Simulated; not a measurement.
In doubt: one-shot GW on d or f shells is unsure, so the values of those runs are not to be relied on.

Two G0W0 runs on FeS2 (Marcasite).

The database entry behind the starting cell differs from later determinations by our own check (an axis about 0.6 % short against later determinations), so it need not match the best structure at ambient conditions.

It takes space group Pnnm (No. 58, orthorhombic). The conventional cell has a = 4.440 Å, b = 5.390 Å, c = 3.370 Å, α = 90.00°, β = 90.00°, γ = 90.00°. Fe has 6 S at 2.21 to 2.24 Å nearest. S has 3 Fe at 2.21 to 2.24 Å and 1 S at 2.25 Å nearest. Farther neighbours and most contacts between anions are not listed.

```
Fe S
1.0
     4.44000    0.00000    0.00000
     0.00000    5.39000    0.00000
     0.00000    0.00000    3.37000
Fe S
2 4
Cartesian
  0.0000 0.0000 0.0000
  2.2200 2.6950 1.6850
  0.9013 2.0212 0.0000
  1.3187 4.7162 1.6850
  3.5387 3.3687 0.0000
  3.1213 0.6737 1.6850
```

The cell and positions come from the Crystallography Open Database and are kept as given unless a step says otherwise. PAW set soft_2, made with PBE.

The first (start PBE, 4×4×6 mesh, 638 empty bands, screening to 230 eV; 1 × NVIDIA H100 80GB HBM3 (shared by 6 runs) with 3 threads of AMD EPYC 7R13 (Zen 3), shared host) gave, on its mesh: starting gap 0.92 eV, G0W0 gap 0.71 eV, RPA ε∞ (mean) 19.56, 3.3 min.

The second changes empty bands from 638 to 296 and screening cutoff (eV) from 230.0 to 138. What does it give?

It gave: starting gap 0.92 eV, G0W0 gap 0.76 eV, RPA ε∞ (mean) 19.62, 58 s. The G0W0 gap moves by +0.05 eV, +0.00 eV from the start and +0.05 eV from the correction.

Limits: not at the basis limit; no spin polarisation; d states lean on the start; coarse k mesh.

[Paths, hosts, dates, memory and timing lines, banners, echoed tables and standing remarks are left out of the program output.]

[Logs are printed without paths, hosts, clocks, repeated set-up lines and the standing remarks that a program may print on its own settings, such as how far it seeks lower states.]

[Runs of the session that timed out or met a known fault of the program may be left out.]

[Cells called generated may have been cut or substituted from an entry of the Crystallography Open Database or the Materials Project.]

[Hosts, paths, dates, database ids (printed as entryN), source tags and the programs' standing remarks are cut or masked in the printed files.]
